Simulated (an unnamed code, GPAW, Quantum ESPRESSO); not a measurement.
# Bands by layer and vacuum level of the (001) face of ZrGeTe (12-atom slab), part 2 of 10

Aim: the bands that angle-resolved photoemission would see on the (001) face of ZrGeTe (12-atom slab), and the vacuum level.

From the literature, measured:
- Band energy, surface-state Dirac point at X-bar, binding energy below the Fermi level, approximate: 400 meV (ARPES; single crystal cleaved in situ, measured at 15-20 K; surface-state feature, needs a slab calculation; position relative to the Fermi level depends on sample doping). “Observation of Gapless Dirac Surface States in ZrGeTe”, 2017, arxiv:1711.08011.
- Spin–orbit splitting, Rashba momentum splitting of the floating surface state at X-bar along M-X-M: 0.015 A-1 (ARPES, second derivative of intensity; (001) surface of a vapor-transport-grown single crystal; 80 K; only a trace of splitting, seen in second-derivative ARPES intensity; compared in the paper with a calculated momentum offset of 0.0146 A-1). “Dirac Nodal Line and Rashba Splitting Surface States in Nonsymmorphic ZrGeTe”, 2019, arxiv:1912.07002.

unnamed code, Quantum ESPRESSO 7.5 and GPAW 26.7.0; DFT, LDA, plane-wave PAW, default files, scalar-relativistic (the session's first sound run).

So far, work function, upper face (eV): step 3 (relaxing the atoms) 4.96.

**4. Bands by layer**

This is the main run. States are solved along the surface zone's path and weighed by where they lie along the normal, since photoemission sees the top layers.

Contents of input.yaml:

```yaml
crystal:
  lattice:
    - [3.866, 0.0, 0.0]
    - [0.0, 3.866, 0.0]
    - [0.0, 0.0, 30.996656]
  atoms:
    - { symbol: Te, position: [0.5, 1.0, 0.7434677099] }
    - { symbol: Zr, position: [1.0, 0.5, 0.7048119609] }
    - { symbol: Ge, position: [0.5, 0.5, 0.6375433577] }
    - { symbol: Ge, position: [1.0, 1.0, 0.6375433577] }
    - { symbol: Zr, position: [0.5, 1.0, 0.569631673] }
    - { symbol: Te, position: [1.0, 0.5, 0.535509379] }
    - { symbol: Te, position: [0.5, 1.0, 0.464490621] }
    - { symbol: Zr, position: [1.0, 0.5, 0.430368327] }
    - { symbol: Ge, position: [0.5, 0.5, 0.3624566423] }
    - { symbol: Ge, position: [1.0, 1.0, 0.3624566423] }
    - { symbol: Zr, position: [0.5, 1.0, 0.2951880391] }
    - { symbol: Te, position: [1.0, 0.5, 0.2565322901] }
kpoints:
  mp_grid: { grid: [8, 8, 1] }
scf:
  occupations: { method: fermi_dirac, width: 0.02 }
  n_extra_bands: 15
hamiltonian:
  xc: lda
  pseudopotentials: { kind: paw }
output:
  forces: true
  write_potential: true
  volumetric_format: []
  dos:
    projected: true
    de: 0.05
    e_range: [-30, 12]
    method: { smearing: { sigma: 0.12, scheme: gaussian } }
  eigenstates:
    kpoints:
      - [0.5, 0.5, 0.0]
      - [0.46428571, 0.46428571, 0.0]
      - [0.42857143, 0.42857143, 0.0]
      - [0.39285714, 0.39285714, 0.0]
      - [0.35714286, 0.35714286, 0.0]
      - [0.32142857, 0.32142857, 0.0]
      # [... 26 more points ...]
      - [0.5, 0.4, 0.0]
      - [0.5, 0.45, 0.0]
    e_range: [-8.0, 6.0]
    unfold:
      supercell_matrix: [[1, 0, 0], [0, 1, 0], [0, 0, 1]]
      layers:
        axis: 3
        edges: [0.127486, 0.328822, 0.427709, 0.572291, 0.671177, 0.872513]
```

Run with:

```
$ dft run input.yaml --threads 4 --pin off --max-ram 14336MiB --backend cpu --events-out ev --progress --plain --runs-dir out
```

Numbers of over 12 decimals in the logs are rounded to 6 here.

The log of the run:

```text
[...]
Crystal: 12 atoms, lattice volume = 463.275 Å³
Basis set: ecut = 420 eV, 9119 PW (Γ)
Bands: 99, of which v1, the nominal top of the filled ones, is band 84 counted from 1 (83 counted from 0)
Symmetry: 16 space group operations
[...]
k-points: 15 of 64
[...]
SCF iter   1: F=—  HF=-60491.364910 eV  |F-HF|=—  |Δ(HF+E_count)|=         —  Δρ=5.03e-3  dr2=1.30e-1  ethr=1.77e-3  ⟨swp⟩=7.9  Hψ=6321  notcnv=0  defer=11
[...]
SCF iter   8: F=-60491.346140 eV  HF=-60491.346140 eV  |F-HF|=1.72e-8  |Δ(HF+E_count)|=   7.97e-8  Δρ=1.43e-6  dr2=2.41e-8  ethr=5.95e-11  ⟨swp⟩=18.7  Hψ=12275  notcnv=0
SCF 1 converged in 8 iterations: F = -60491.346140 eV  dr2 = 2.41e-8
[...]
SCF converged after 8 iterations
Free energy (F): -60491.346140 eV
[...]
Internal energy: -60491.340381 eV  (E = F + TS)
E sigma→0 (E₀):  -60491.343260 eV
Entropy (-TS):   -0.005760 eV (-0.480 meV/atom)
Fermi energy:    5.309065 eV
[...]
--- Forces (eV/Å), atoms counted from 1 ---
  atom   1  Te     0.00000000     0.00000000    -0.02511549
  atom   2  Zr    -0.00000000     0.00000000     0.04029213
  atom   3  Ge     0.00000000     0.00000000    -0.00502831
  atom   4  Ge     0.00000000     0.00000000    -0.00502831
  atom   5  Zr    -0.00000000     0.00000000    -0.00649591
  atom   6  Te     0.00000000     0.00000000    -0.48218281
  atom   7  Te     0.00000000     0.00000000     0.48218281
  atom   8  Zr    -0.00000000     0.00000000     0.00649591
  atom   9  Ge     0.00000000     0.00000000     0.00502831
  atom  10  Ge     0.00000000     0.00000000     0.00502831
  atom  11  Zr     0.00000000     0.00000000    -0.04029213
  atom  12  Te     0.00000000     0.00000000     0.02511549
  max |Σ_I F_I| component: 1.73e-17 eV/Å
--- Band table (eV; the first three rows and the last of 15) ---
  k-point 0: bands = [... 80 lower, 3.9332, 4.2705, 4.2705, 4.8569, 5.3548, 5.5214, 5.5776, 6.3173, ... 11 higher]
  k-point 1: bands = [... 80 lower, 3.9173, 3.9594, 4.3987, 5.0334, 5.6416, 5.9033, 6.0600, 6.1181, ... 11 higher]
  k-point 2: bands = [... 80 lower, 4.0612, 4.1045, 4.7567, 4.9689, 5.7207, 5.8915, 5.9279, 6.0287, ... 11 higher]
  k-point 14: bands = [... 80 lower, 3.4013, 3.4013, 3.4093, 3.4093, 6.6660, 6.6660, 7.5020, 7.5020, ... 11 higher]
```

It took 48 s on 4 threads of Arm Neoverse V1, shared host; peak memory 1.8 GiB; 3.1 min of CPU time.

Numbers from this step:

| Quantity | Value |
| --- | --- |
| free energy | -60491.3461 eV |
| energy at zero smearing | -60491.3433 eV |
| smearing term TS | 0.005760 eV |
| Fermi energy | 5.309 eV |
| share of occupied states in no projected shell | 0.0037 of the occupied states in the window |
| DOS at the Fermi level | 2.569 states/eV/cell |
| work function, upper face | 4.837 eV |
| work function, lower face | 4.837 eV |

A(k,E), total over k along the path and E. Zero: Fermi level.

Ten even steps from '0' (0.1 eV⁻¹) to '9' (8.8 eV⁻¹), each cell a mean:
```
88875567754311112345667788889999888
44677655786555456666667878887666544
33334554357888987566443212344433333
11122355445555556764321112322332111
00000112434553335555553332123100000
00000000253234443222235322310000000
00000001324222322223334684110000000
00000124333434443322335768531100000
11123455444467877666676444754432111
77655543333575556788753333585556677
33443433346877678765556665457544433
22344555675456765654445544554543322
55446556544443333233222344446554455
55687643344422222333211101124666655
44453334332112321112321000011366444
23433344322223332111233212223224532
55322222222331113222112222211111255
43322110002211111311111222222222334
11110000021000000020001100000000001
00000001210000000002000000000000000
00000022000000000001100000000000000
10112210000000000000110000000000001
```
Columns: k along the path (Å⁻¹) from 0 to 2.77; rows upwards: E (eV) from -7.7 to 2.63.

A(k,E), top over k along the path and E. Zero: Fermi level.

Ten even steps from '_' (0.01 eV⁻¹) to '@' (2.36 eV⁻¹), each cell a mean:
```
**####**======++****==::..........::--==++++==++****##%%%%@@@@%%####**
::--==++++==----++++++++**++++++********++==++++==++++++++======--::::
--------====--::::--**##%%%%@@%%##++++++==--::..__......::::::--------
....::::--==++++====++============++==::::..________....::--==--::....
__________....::--::::----::..::------====--..______..--==::..________
________________..--......::::::........::::--::..::==::..____________
______________..::..::..................::::--++**==....______________
__________....::....::--::::::::::::::..::::==++****==--....__________
......::----------------**@@@@@@##**++====++==--::--==--====--::......
****++==----::::::::--++**++++++++++**##**==--------====----==++++****
--------::::::::::==##%%**==--==++++------++**####**====++------------
........::----++##%%**--::::--::::==++====----::::::==--::==::........
......::--==**##**==--::............----::..__........::--::==::......
**####@@%%##++--::::::::::::::::::::----::....________..::----++####**
****++==::::::::....____....::....__..::--::..________....--**++++****
................______............______..------::----====--::::::....
......__________________________..__________..::--::::..__________....
______________________________________________________________________
______________________________________________________________________
______________________________________________________________________
______________________________________________________________________
______________________________________________________________________
```
Columns: k along the path (Å⁻¹) from 0 to 2.77; rows upwards: E (eV) from -7.7 to 2.63.

A(k,E), middle over k along the path and E. Zero: Fermi level.

Ten even steps from '_' (0.03 eV⁻¹) to '@' (3.17 eV⁻¹), each cell a mean:
```
####**++====++++++--::....______..::--==--==++++##****++****##########
====**##**++====++**++--::::::::::::::--====++############**++**++====
......::--====------==++++========------::----::....--======--::......
________....::--::::--====++++++++++++----::......::--::......________
______________..::::--==++==--==++++======--::::--::__________________
________________..--::----======--::::::::::::....____________________
________________..::----::------::::::----::....::..__________________
____________....::::::--==++**++--::::..::::::::::::::..______________
________....::::--------========++++--::::::::::::::--::::....________
......::::::::::::::::====--::----======--..........::::::::::::......
......::::::--::::::==++==========------====--::::::::::::--::::......
----====--==========--::::==**====++==--==++**##******++==--======----
@@%%**++++==----::::::--++++==++==--==----::--==++**++++****====**@@@@
--======--::::::::--==++::......::::::--....::......::--==++**++====--
__....------::----==::................::--..____________....::::....__
__..::::::--++**++--::......__....::....::--..________________..::..__
----------==++==--::::::..........::==--....--::........::::::..::----
##**++++==--::..______..............__..::::::==++++++**************##
..........________________________________..::::......................
______________________________________________________________________
______________________________________________________________________
______________________________________________________________________
```
Columns: k along the path (Å⁻¹) from 0 to 2.77; rows upwards: E (eV) from -7.7 to 2.63.

Peaks of A(k,E) at the labelled points: for each region the eleven nearest the zero at most, each over 6 % of that point's highest, and the highest may be left out; weight and spread sum the levels within three half widths or 0.3 eV, so near peaks share levels. Peaks of the spectral function, the first 40 of 66 rows:

```csv
point,weight on,E (eV),A (1/eV),weight near the peak,rms spread of levels (eV)
M,total,-5.58,4.548,6,0.243
M,total,-5.2,5.688,6,0.243
M,total,-3.96,7.24,6,0.269
M,total,-3.36,5.362,8,0.367
M,total,-1.94,9.339,6,0.048
M,total,1.36,3.792,2,0
M,total,2.36,8.834,10,0.286
M,top,-5.02,0.375,0.198,0.11
M,top,-3.96,3.219,1.996,0.014
M,top,-1.96,2.19,1.43,0.05
M,top,1.36,1.222,0.697,0
M,top,2.46,1.967,2.204,0.277
M,middle,-5.6,3.151,2.22,0.147
M,middle,-3.36,3.629,3.047,0.135
M,middle,-1.92,0.789,0.425,0.034
M,middle,1.38,0.583,0.233,0
M,middle,2.3,3.162,3.232,0.261
Γ,total,-5.5,1.904,1,0
Γ,total,-4.48,5.128,3,0.028
Γ,total,-3.84,2.581,2,0.302
Γ,total,-2.62,8.662,9,0.314
Γ,total,-2.12,5.337,8,0.355
Γ,total,-1.4,8.546,7,0.197
Γ,total,-0.46,3.057,4,0.453
Γ,total,0.2,4.9,3,0.095
Γ,total,1.64,9.871,9,0.231
Γ,top,-4.46,0.763,0.432,0.029
Γ,top,-3.84,0.678,0.61,0.299
Γ,top,-2.62,1.026,0.996,0.281
Γ,top,-2.08,1.052,0.932,0.357
Γ,top,-1.4,3.133,2.063,0.094
Γ,top,-0.46,0.436,0.366,0.402
Γ,top,0.14,0.746,0.522,0.239
Γ,top,1.36,2.229,2.539,0.201
Γ,top,1.64,2.558,2.535,0.2
Γ,middle,-5.5,0.911,0.539,0
Γ,middle,-4.46,0.501,0.232,0.03
Γ,middle,-3.8,0.513,0.161,0
Γ,middle,-3.02,2.762,2.272,0.204
Γ,middle,-2.12,1.306,1.422,0.322
```

The DOS has structure finer than the step of the table below, so its rows give means over 2 eV, whole bins alone (the curve runs from -29.3 to 2.38 eV). Peaks (eV: height): total -27.4: 90.4, -24.3: 143; Te 5p -3.9: 4.95, -3.4: 5.03, -2.9: 5.37, -2.4: 5.31; Zr 4d -1.3: 4.97, 0.3: 4.87, 1.1: 6.02, 2.3: 13.5; Ge 4p -4.6: 1.98, -2.5: 2.84, -2.1: 3.74, -1.6: 3.26; Te 5s -11.5: 6.31, -11.0: 4.79.

* holds the states left over by the projection beside any projected weight of its own. Table of DOS by E, zero at the Fermi level; means over each step; 7 of 11 lines; values in states/eV/cell:

```csv
E (eV),total,Te 5p,Zr 4d,Ge 4p,Te 5s,Ge 4s,Zr 5s
-28,12.0,0.0724,0.00600,0.0949,0.0141,0.0156,0.00765
-26,0.00147,5.8e-6,0,1.0e-5,0,0,0
-24,20.0,1.9e-4,0.00529,0.00507,1.0e-5,0.00172,0.00138
-22,0,0,0,0,0,0,0
-20,0,0,0,0,0,0,0
-18,0,0,0,0,0,0,0
-16,0,0,0,0,0,0,0
-14,0.137,0.00358,9.6e-4,0.00178,0.0851,0.00249,0.0427
-12,3.25,0.0683,0.190,0.0842,2.41,0.132,0.343
-10,2.42,0.0281,0.223,0.315,0.757,0.981,0.0867
-8,1.44,0.0168,0.183,0.266,0.00447,0.919,0.0326
-6,2.38,1.02,0.384,0.352,0.0278,0.448,0.122
-4,6.58,3.29,1.33,1.27,0.113,0.151,0.325
-2,10.1,3.64,3.39,2.59,0.0732,0.124,0.0919
0,4.28,0.675,2.49,0.724,0.0504,0.149,0.0534
```

Simulated valence spectra by photon energy, shown to 13 eV, since a deeper line would dwarf them at some energies; the 100 % can be that line's tail at the edge; this run's widths, added to any smearing of the DOS itself: Gaussian 0.15 eV, Lorentzian 0.1 eV plus 0.03 an eV of depth. Intensity against binding energy, zero at the Fermi level; values in % of the maximum within 13 eV:

```csv
binding energy (eV),21.2 eV,150 eV,1486.7 eV,5950 eV
-1.0,0.973,1.82,1.44,1.18
-0.5,1.73,2.55,2.14,1.74
0.0,14.4,13.8,12.0,8.80
0.5,34.9,32.5,30.4,23.7
1.0,55.5,53.2,52.2,41.4
1.5,96.9,91.7,87.5,65.6
2.0,81.5,81.1,80.6,67.3
2.5,87.2,90.3,95.7,88.9
3.0,56.4,56.6,72.4,75.9
3.5,53.4,57.3,69.2,74.0
4.0,47.8,55.5,63.0,67.8
4.5,34.3,42.3,46.6,49.2
5.0,18.2,20.6,32.8,40.4
5.5,12.3,11.9,30.2,42.5
6.0,4.03,5.52,10.1,13.7
6.5,3.95,7.13,10.6,13.7
7.0,3.52,7.08,10.2,13.3
7.5,3.24,7.34,10.6,14.4
8.0,6.29,12.8,21.0,29.2
8.5,3.53,8.93,13.2,18.3
9.0,4.40,11.3,17.3,24.3
9.5,3.52,11.3,15.6,22.2
10.0,4.25,16.5,21.1,31.1
10.5,5.53,32.5,33.7,51.9
11.0,7.75,72.1,62.6,98.1
11.5,-,44.2,53.8,99.2
12.0,-,20.2,28.4,54.4
12.5,-,9.22,13.5,26.0
```

Maxima picked by a test of local sharpness, so broad peaks and shoulders can be missing; peaks within 0.45 eV of a curve's cut are left out. Valence peaks, by row, the first 40 of 44 rows:

```csv
photon energy (eV),binding energy (eV),height (% of the maximum within 13 eV),main shell,its share (%)
21.2,9.05,4.472,Zr 4d,81.83
21.2,7.95,6.4,Zr 4d,85.21
21.2,6.7,5.654,Zr 4d,82.59
21.2,4.5,34.68,Zr 4d,51.71
21.2,3.8,54.6,Zr 4d,54.51
21.2,3.25,54.84,Zr 4d,61.18
21.2,2.2,95.61,Zr 4d,64.08
21.2,1.35,100,Zr 4d,74.99
21.2,0.7,42.88,Zr 4d,80.15
150,27.35,298.7,Zr 4p,80.78
150,24.35,2649,Ge 3d,99.77
150,11,72.78,Te 5s,82.83
150,9.1,11.63,Ge 4s,31.14
150,7.95,12.94,Ge 4s,37.59
150,6.7,9.841,Zr 4d,35.24
150,4.5,42.82,Te 5p,50.3
150,3.85,62.1,Te 5p,53.31
150,2.2,100,Zr 4d,47.43
150,1.35,94.77,Zr 4d,59.14
1487,27.4,564.9,Zr 4p,96.55
1487,24.35,845.4,Ge 3d,98.42
1487,11,63.08,Te 5s,81.25
1487,9.1,17.76,Ge 4s,57.77
1487,7.95,21.27,Ge 4s,64.8
1487,6.7,15.4,Ge 4s,56.21
1487,5.4,30.61,Te 5p,51.62
1487,4.55,47.31,Te 5p,54.76
1487,3.85,69.26,Te 5p,62.12
1487,3.45,69.75,Te 5p,59.24
1487,2.25,100,Te 5p,53.44
1487,1.35,91.24,Zr 4d,41.68
5950,27.4,568.4,Zr 4p,98.97
5950,24.35,159.1,Ge 3d,91.34
5950,11.45,100,Te 5s,89.92
5950,11.05,99.43,Te 5s,87.96
5950,9.1,24.91,Ge 4s,72.13
5950,7.95,29.52,Ge 4s,81.76
5950,6.7,20.24,Ge 4s,74.86
5950,5.5,42.64,Te 5p,66.28
5950,4.6,50.48,Te 5p,64.47
```

The planar mean, electrostatic potential oscillates, so the rows of the table below give means over windows of 2.15 Å about each position, cut where the curve ends. Its maxima inside the range that stand out by 2 % of the span (Å: eV): 7.9: -0.454, 10.2: -0.938, 12.3: -0.920, 14.5: -1.30, 15.5: -0.0761, 16.5: -1.30, 18.7: -0.920, 20.8: -0.938, 23.1: -0.454. Its minima: 7.5: -1.69, 8.9: -11.5, 11.2: -12.1, 13.6: -12.9, 14.9: -2.52, 16.1: -2.52, 17.4: -12.9, 19.8: -12.1, 22.1: -11.5, 23.5: -1.69.

From the Fermi level. The planar mean, electrostatic potential by z; means over each step:

```csv
z (Å),"planar mean, electrostatic potential (eV)"
1.07,4.84
3.22,4.84
5.37,4.70
7.52,-1.06
9.67,-6.49
11.82,-6.63
13.97,-6.92
16.12,-2.78
18.27,-6.78
20.42,-6.60
22.57,-6.09
24.72,3.35
26.87,4.83
29.02,4.84
```

(Continued in part 3 of 10.)

[Logs are printed without paths, hosts, clocks, repeated set-up lines and the standing remarks that a program may print on its own settings, such as how far it seeks lower states.]

[Hosts, paths, dates, database ids (printed as entryN), source tags and the programs' standing remarks are cut or masked in the printed files.]

[Maps of the electrostatic potential energy from the unnamed code leave out the sawtooth potential of an applied field or a dipole correction, so their vacuum need not be flat; work functions include it.]
